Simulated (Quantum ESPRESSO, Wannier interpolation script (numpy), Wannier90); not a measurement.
# Fe: Hall response under strain, part 2 of 3

Aim: follow the Hall conductivities of Fe as the cell is strained.

Quantum ESPRESSO and Wannier90; PBE, plane waves, spinors with spin–orbit coupling; Wannier interpolation.

So far. Step 2 (The state with spin–orbit coupling, Quantum ESPRESSO): The run ends ferromagnetic, in the typed pattern.

The database entry behind the starting cell differs from later determinations by our own check (an axis about 0.7 % long against later determinations), so it need not match the best structure at ambient conditions.

## (6) Interpolation on dense meshes

Level of this step: Wannier interpolation of PBE plane-wave DFT on spinors with spin-orbit coupling, PseudoDojo norm-conserving fully relativistic potentials; rigid bands, intrinsic parts; majority spin along the axis (Wannier interpolation script (numpy)).

The Berry curvature peaks sharply where spin–orbit coupling splits states near the Fermi energy, so the sum is repeated on finer meshes, and a temperature smooths the occupation step.

A script takes Wannier90's subspace and gauge as they are, with no iterations of its own, and reads the exact spin matrices. Pairs of states closer than 0.02 eV are damped in the spin and orbital sums (the key broadening serves the optics alone). Meshes are rounded to multiples of the Wannier mesh, and the results are averaged over the point group, which imposes its zeros and equalities. The key l_leaves_out drops the listed p shells from the orbital operator. Vectors are given as (σ_yz, σ_zx, σ_xy). The axis is that of the majority spin, which the programs print as a positive magnetization (up less down electrons); the magnetic moment of electrons points against their spin, so papers that count along it give the other sign.

Contents of berry.in:

```
seed = w
model = wannier90
reduce_mesh = true
fermi_energy = 17.27069
temperature = 300
threads = 8
electrons = 8
moments = 0.000 0.000 2.402
meshes = 49 49 49  105 105 105  154 154 154
outer_window = 8.99 67.33
frozen_window = 8.99 20.27
l_leaves_out = 2  # p shells of the metals
broadening = 0.2
plane = -0.5 -0.5 -0.0  1 0 0  0 1 0
plane_points = 61
node_window = 0.2
node_mesh = 14
```

The run is started by

```bash
> python berry.py berry.in
```

What it wrote:

```text
Wannier interpolation of Berry-phase quantities

 bands 38, functions 18, k-points 343 (7 7 7), neighbours 12
 states in the outer window: 30 to 37; frozen: 10 to 12
 subspace: Omega_I = 10.0853 A^2 [...]; least singular value of the projections 2.43e-01; [...]; share on the trial orbitals 0.9844
 total spread 16.4587 A^2
   n      centre (A)                     spread (A^2)
   1    0.0000    0.0000    0.0000     1.3076
   2    0.0000    0.0000    0.0000     1.3497
   3    0.0000    0.0000    0.0000     1.4506
   4    0.0000    0.0000    0.0000     1.4997
   5    0.0000    0.0000    0.0000     1.4504
   6    0.0000    0.0000    0.0000     1.4998
[...]
sums are averaged over 16 operations of the point group (8 with time reversal)
 Fermi level of the model for 8 electrons at 300 K: 17.2489 eV (-22 meV from the typed one)
 model ready after 7 s

 anomalous Hall conductivity at the Fermi level (S/cm)
   mesh            T = 0: yz          zx          xy    |  T: yz          zx          xy       seconds   points summed
   49   49   49          0.0         0.0      -839.9  |         0.0         0.0      -821.5      10.6    117649
  105  105  105          0.0         0.0      -756.6  |         0.0         0.0      -780.3       9.0     98784
  154  154  154          0.0         0.0      -818.0  |         0.0         0.0      -773.3      24.7    286062
 mesh 49 49 49: spin Hall z:xy x:yz y:zx      35.1     692.2     690.2; orbital    1993.3    2005.2    2044.7; Nernst   0.000   0.000  -0.816
 mesh 105 105 105: spin Hall z:xy x:yz y:zx      22.8     657.9     670.1; orbital    1978.1    2016.7    2021.4; Nernst   0.000   0.000  -0.535
 mesh 154 154 154: spin Hall z:xy x:yz y:zx      22.7     661.7     674.7; orbital    1980.0    2022.1    2023.8; Nernst   0.000   0.000  -0.614
 largest part removed by the averaging on the shifted mesh 49 49 49 (noise of model and mesh): ahc 4, shc 205, ohc 27

 at the Fermi level, T = 300 K: states below 8.000, density of states 1.307 /eV a cell
 anomalous Nernst conductivity yz zx xy (A/(m K)):     0.000     0.000    -0.614
 plasma energies xx yy zz (eV):    6.221    6.221    6.191
 spin moment of the model (muB):    0.000    0.000    2.363
 orbital moment about the atoms (muB):   0.0000   0.0000   0.0607
 spin Hall conductivity ((hbar/e) S/cm); rows current, columns field
   x         0.0        0.0        0.0
             0.0        0.0      661.7
             0.0     -674.7        0.0
   y         0.0        0.0     -661.7
             0.0        0.0        0.0
           674.7        0.0        0.0
   z         0.0       22.7        0.0
           -22.7        0.0        0.0
             0.0        0.0        0.0
 orbital (atom-centred) Hall conductivity ((hbar/e) S/cm); rows current, columns field
   x         0.0        0.0        0.0
             0.0        0.0     2022.1
             0.0    -2023.8        0.0
   y         0.0        0.0    -2022.1
             0.0        0.0        0.0
          2023.8        0.0        0.0
   z         0.0     1980.0        0.0
         -1980.0        0.0        0.0
             0.0        0.0        0.0
[...]
curvature map on 61 x 61 points: largest |Omega| x y z (A^2)       30.6       30.6       76.8

 touching points of neighbouring bands within 0.2 eV: 33 found (3 s; the search isn't exhaustive)
    k (fractional)              lower band  E-EF (eV)  Chern number
  -0.1599   0.1599   0.1753        8       0.030 line or unresolved
   0.1599  -0.1599   0.1753        8       0.030 line or unresolved
   0.1237  -0.1237  -0.1148        8      -0.011 line or unresolved
  -0.1237   0.1237  -0.1148        8      -0.011 line or unresolved
   0.4853  -0.4853   0.2334        7       0.122 line or unresolved
   0.0880  -0.0880   0.0937        8      -0.014 line or unresolved
  -0.0880   0.0880   0.0937        8      -0.014 line or unresolved
   0.0791  -0.0791  -0.0774        8      -0.011 line or unresolved
  -0.0791   0.0791  -0.0774        8      -0.011 line or unresolved
  -0.1632   0.1632   0.1805        8       0.035 line or unresolved
   0.1632  -0.1632   0.1805        8       0.035 line or unresolved
   0.0827  -0.0827   0.0872        8      -0.013 line or unresolved
  -0.1759   0.1759   0.1604        8       0.031 line or unresolved
   0.1759  -0.1759   0.1604        8       0.031 line or unresolved
  -0.4418   0.4418  -0.2222        7       0.026 line or unresolved
  -0.2328   0.2328   0.4805        7       0.117 line or unresolved
   0.2328  -0.2328   0.4805        7       0.117 line or unresolved
  -0.4729  -0.4729   0.4729        6      -0.023       +1
   0.0344   0.0344  -0.0344        9       0.034       -1
   0.0774  -0.0774   0.0790        8      -0.011 line or unresolved
  -0.1818   0.1818  -0.1639        8       0.036 line or unresolved
   0.1818  -0.1818  -0.1639        8       0.036 line or unresolved
   0.2162  -0.2162  -0.4285        7      -0.023 line or unresolved
  -0.2162   0.2162  -0.4285        7      -0.023 line or unresolved
   0.2320  -0.2320   0.4756        7       0.110 line or unresolved
  -0.2320   0.2320   0.4756        7       0.110 line or unresolved
  -0.3999   0.3999   0.1989        7      -0.153 line or unresolved
   0.3999  -0.3999   0.1989        7      -0.153 line or unresolved
  -0.0344  -0.0344   0.0344        9       0.034       +1
   0.4388  -0.4388   0.0286        8       0.179 line or unresolved
  -0.4388   0.4388   0.0286        8       0.179 line or unresolved
  -0.4519   0.4519  -0.2260        7       0.058 line or unresolved
   0.4519  -0.4519  -0.2260        7       0.058 line or unresolved

 done after 57 s
```

The job ended after 57 s (8 threads of Intel Xeon at 2.60GHz (Ice Lake), shared host; peak memory 0.49 GiB).

Counting electrons on the dense mesh moves the Fermi energy by -22 meV from the typed one; the mesh and smearing of the self-consistent run and the miss of the model all enter. All sums of the script use the moved value.

The model follows the run's bands within 1.5 eV of the Fermi energy to 7.1 meV r.m.s. and 34 meV at worst, inside the 50 and 400 meV that were set as limits.

On the meshes from coarse to fine the Hall conductivity along the spin axis at 300 K reads -821, -780 and -773 S/cm. The last step changes it by under 1 %, so at the Fermi energy the sum has settled for this model.

On the meshes from coarse to fine the spin Hall component z:xy at 300 K reads 35, 23 and 23 (hbar/e) S/cm. The value is small.

T = 300 K, mesh [154, 154, 154]. Table of anomalous Hall conductivity, xy by shift of the Fermi energy, zero at the neutral filling:

shift of the Fermi energy (eV), anomalous Hall conductivity, xy (S/cm) and a bar from the least value:
```
    -1.50        108 ########################
    -1.40        288 ###########################
    -1.35        374 ############################
    -1.25         98 ########################
    -1.20       -589 ##############
    -1.10      -1076 ########
    -1.00      -1623 
    -0.95      -1234 #####
    -0.85        235 ##########################
    -0.75        527 ##############################
    -0.70        369 ############################
    -0.60        180 #########################
    -0.55        227 ##########################
    -0.45        -26 ######################
    -0.35       -270 ###################
    -0.30       -316 ##################
    -0.20       -456 ################
    -0.10       -665 #############
    -0.05       -777 ############
     0.00       -773 ############
     0.05       -707 #############
     0.10       -691 #############
     0.20       -544 ###############
     0.30       -474 ################
     0.35       -447 ################
     0.45       -404 #################
     0.55       -377 #################
     0.60       -373 #################
     0.70       -367 ##################
     0.75       -364 ##################
     0.85       -360 ##################
     0.95       -342 ##################
     1.00       -344 ##################
     1.10       -340 ##################
     1.20       -341 ##################
     1.25       -355 ##################
     1.35       -374 #################
     1.40       -383 #################
     1.50       -396 #################
```

T = 300 K, mesh [154, 154, 154]. The spin Hall conductivity, z:xy by shift of the Fermi energy, zero at the neutral filling:

```
shift of the Fermi energy (eV)  spin Hall conductivity, z:xy ((hbar/e) S/cm)
                         -1.50                                          -211
                         -1.40                                          -173
                         -1.35                                          -165
                         -1.25                                          -228
                         -1.20                                          -186
                         -1.10                                           6.9
                         -1.00                                           577
                         -0.95                                           823
                         -0.85                                           389
                         -0.75                                          48.2
                         -0.70                                         -86.1
                         -0.60                                         -75.1
                         -0.55                                         -16.1
                         -0.45                                             3
                         -0.35                                           114
                         -0.30                                           144
                         -0.20                                           164
                         -0.10                                           124
                         -0.05                                          69.5
                          0.00                                          22.7
                          0.05                                          21.4
                          0.10                                          31.4
                          0.20                                           -40
                          0.30                                          -109
                          0.35                                          -115
                          0.45                                          -110
                          0.55                                          -104
                          0.60                                          -104
                          0.70                                          -105
                          0.75                                          -103
                          0.85                                         -96.2
                          0.95                                         -84.7
                          1.00                                           -78
                          1.10                                         -62.7
                          1.20                                         -48.6
                          1.25                                         -41.7
                          1.35                                           -28
                          1.40                                         -20.6
                          1.50                                          -2.7
```

## (7) The state with spin–orbit coupling, Quantum ESPRESSO

The cell is changed (volume strain -0.060, counted from the unstrained cell), and the chain is run anew.

Starting order: parallel moments, majority spin along (0.00, 0.00, 1.00).

The cell differs from the one that the last finished run ended in (a 2.499 → 2.448 Å, b 2.499 → 2.448 Å, c 2.499 → 2.448 Å).

Contents of scf.in:

```
&control
  calculation = 'scf', prefix = 'w', outdir = './tmp', pseudo_dir = './pseudo'
/
&system
  ibrav = 0, nat = 1, ntyp = 1
  ecutwfc = 77
  occupations = 'smearing', smearing = 'fd', degauss = 0.003675
  nbnd = 29
  noncolin = .true., lspinorb = .true.
  starting_magnetization(1) = 0.234, angle1(1) = 0.0000, angle2(1) = 0.0000
/
&electrons
  conv_thr = 1e-09, mixing_beta = 0.4, mixing_mode = 'plain', electron_maxstep = 100
/
CELL_PARAMETERS angstrom
 -1.41354275 1.41354275 1.41354275
 1.41354275 -1.41354275 1.41354275
 1.41354275 1.41354275 -1.41354275
ATOMIC_SPECIES
 Fe 1.0 Fe.upf
ATOMIC_POSITIONS crystal
 Fe 0.00000000 0.00000000 0.00000000
K_POINTS automatic
 10 10 10 0 0 0
```

The run is started by

```bash
> OMP_NUM_THREADS=1 mpirun -n 8 pw.x -nk 8 -in scf.in > scf.out
```

What it wrote:

```text
[excerpt: banner, timings and solver notes left out]
[banner, memory and clock lines left out]
     bravais-lattice index     =            0
     lattice parameter (alat)  =       4.6267  a.u.
     unit-cell volume          =      76.2401 (a.u.)^3
     number of atoms/cell      =            1
     number of atomic types    =            1
     number of electrons       =        16.00
[...]
xc contribution           =     -35.56002960 Ry
     ewald contribution        =    -174.38618255 Ry
     total magnetization       =     0.00     0.00     2.15 Bohr mag/cell
     absolute magnetization    =     2.31 Bohr mag/cell
     convergence has been achieved in  12 iterations
     XML data file, charge density, pseudopotentials, collected wavefunctions
                                        0.00s GPU  (     561 calls)
                                        0.00s GPU  (     561 calls)
[key lines of the parts left out:]
!    total energy              =    -250.64261570 Ry
the Fermi energy is    18.6741 ev
```

It took 9.7 s on 8 MPI ranks.

This step gave:

```
Fermi energy           : 18.67 eV
magnetization          : 0, 0, 2.15 μB
absolute magnetization : 2.31 μB
```

The run ends ferromagnetic, in the typed pattern.

## (8) Wannier90

Wannier90 is run for this member, with up to 200 localisation steps.

Contents of w.win:

```
num_wann = 18
num_bands = 38
exclude_bands = 1-8
dis_win_max = 70.84
dis_froz_max = 21.67
dis_num_iter = 200
dis_conv_tol = 1e-7
dis_mix_ratio = 0.8
num_iter = 200
conv_tol = 1e-6
conv_window = 4
num_print_cycles = 50
guiding_centres = true
spinors = true
spn_formatted = true
write_u_matrices = true
begin projections
f=0.000000,0.000000,0.000000:s;p;d
end projections
begin unit_cell_cart
ang
 -1.41354275 1.41354275 1.41354275
 1.41354275 -1.41354275 1.41354275
 1.41354275 1.41354275 -1.41354275
end unit_cell_cart
begin atoms_frac
Fe 0.00000000 0.00000000 0.00000000
end atoms_frac
mp_grid = 7 7 7
begin kpoints
 0.0000000000 0.0000000000 0.0000000000
 0.0000000000 0.0000000000 0.1428571429
 0.0000000000 0.0000000000 0.2857142857
 ... (the rest of the uniform mesh)
end kpoints
```

The run is started by

```bash
> OMP_NUM_THREADS=1 mpirun -n 8 wannier90.x w > wannier90.out
```

What it wrote:

```text
[excerpt: banners, tables of k-points and intermediate centres left out]
                                    SYSTEM
                                    ------
                              Lattice Vectors (Ang)
                    a_1    -1.413543   1.413543   1.413543
                    a_2     1.413543  -1.413543   1.413543
                    a_3     1.413543   1.413543  -1.413543
                   Unit Cell Volume:      11.29762  (Ang^3)
                        Reciprocal-Space Vectors (Ang^-1)
                    b_1     0.000000   2.222496   2.222496
[...]
 All done: wannier90 exiting
```

Numbers from this step:

```yaml
gauge_invariant_spread: 9.873 Å²
diagonal_spread: 4.79e-6 Å²
off_diagonal_spread: 6.175 Å²
total_spread: 16.05 Å²
```

Interpolated by postw90 (geninterp) along a path through the zone, the model misses the run's bands near the Fermi energy by 7.1 meV r.m.s. (42 meV at most).

(Continued in part 3 of 3.)

[Logs and program files are shortened in this print: banners, set-up blocks, solver, clock and traceback lines can be left out without a mark of their own.]

[Logs are printed without paths, hosts, clocks, repeated set-up lines and the standing remarks that a program may print on its own settings, such as how far it seeks lower states.]

[Hosts, paths, dates, database ids (printed as entryN), source tags and the programs' standing remarks are cut or masked in the printed files.]

[Where a cell is said to come from a database of computed structures, the database is the Materials Project.]

[Lattice constants of own cells that a recipe calls measured were typed without a cited source.]

[This study's Quantum ESPRESSO runs used version 7.5.]
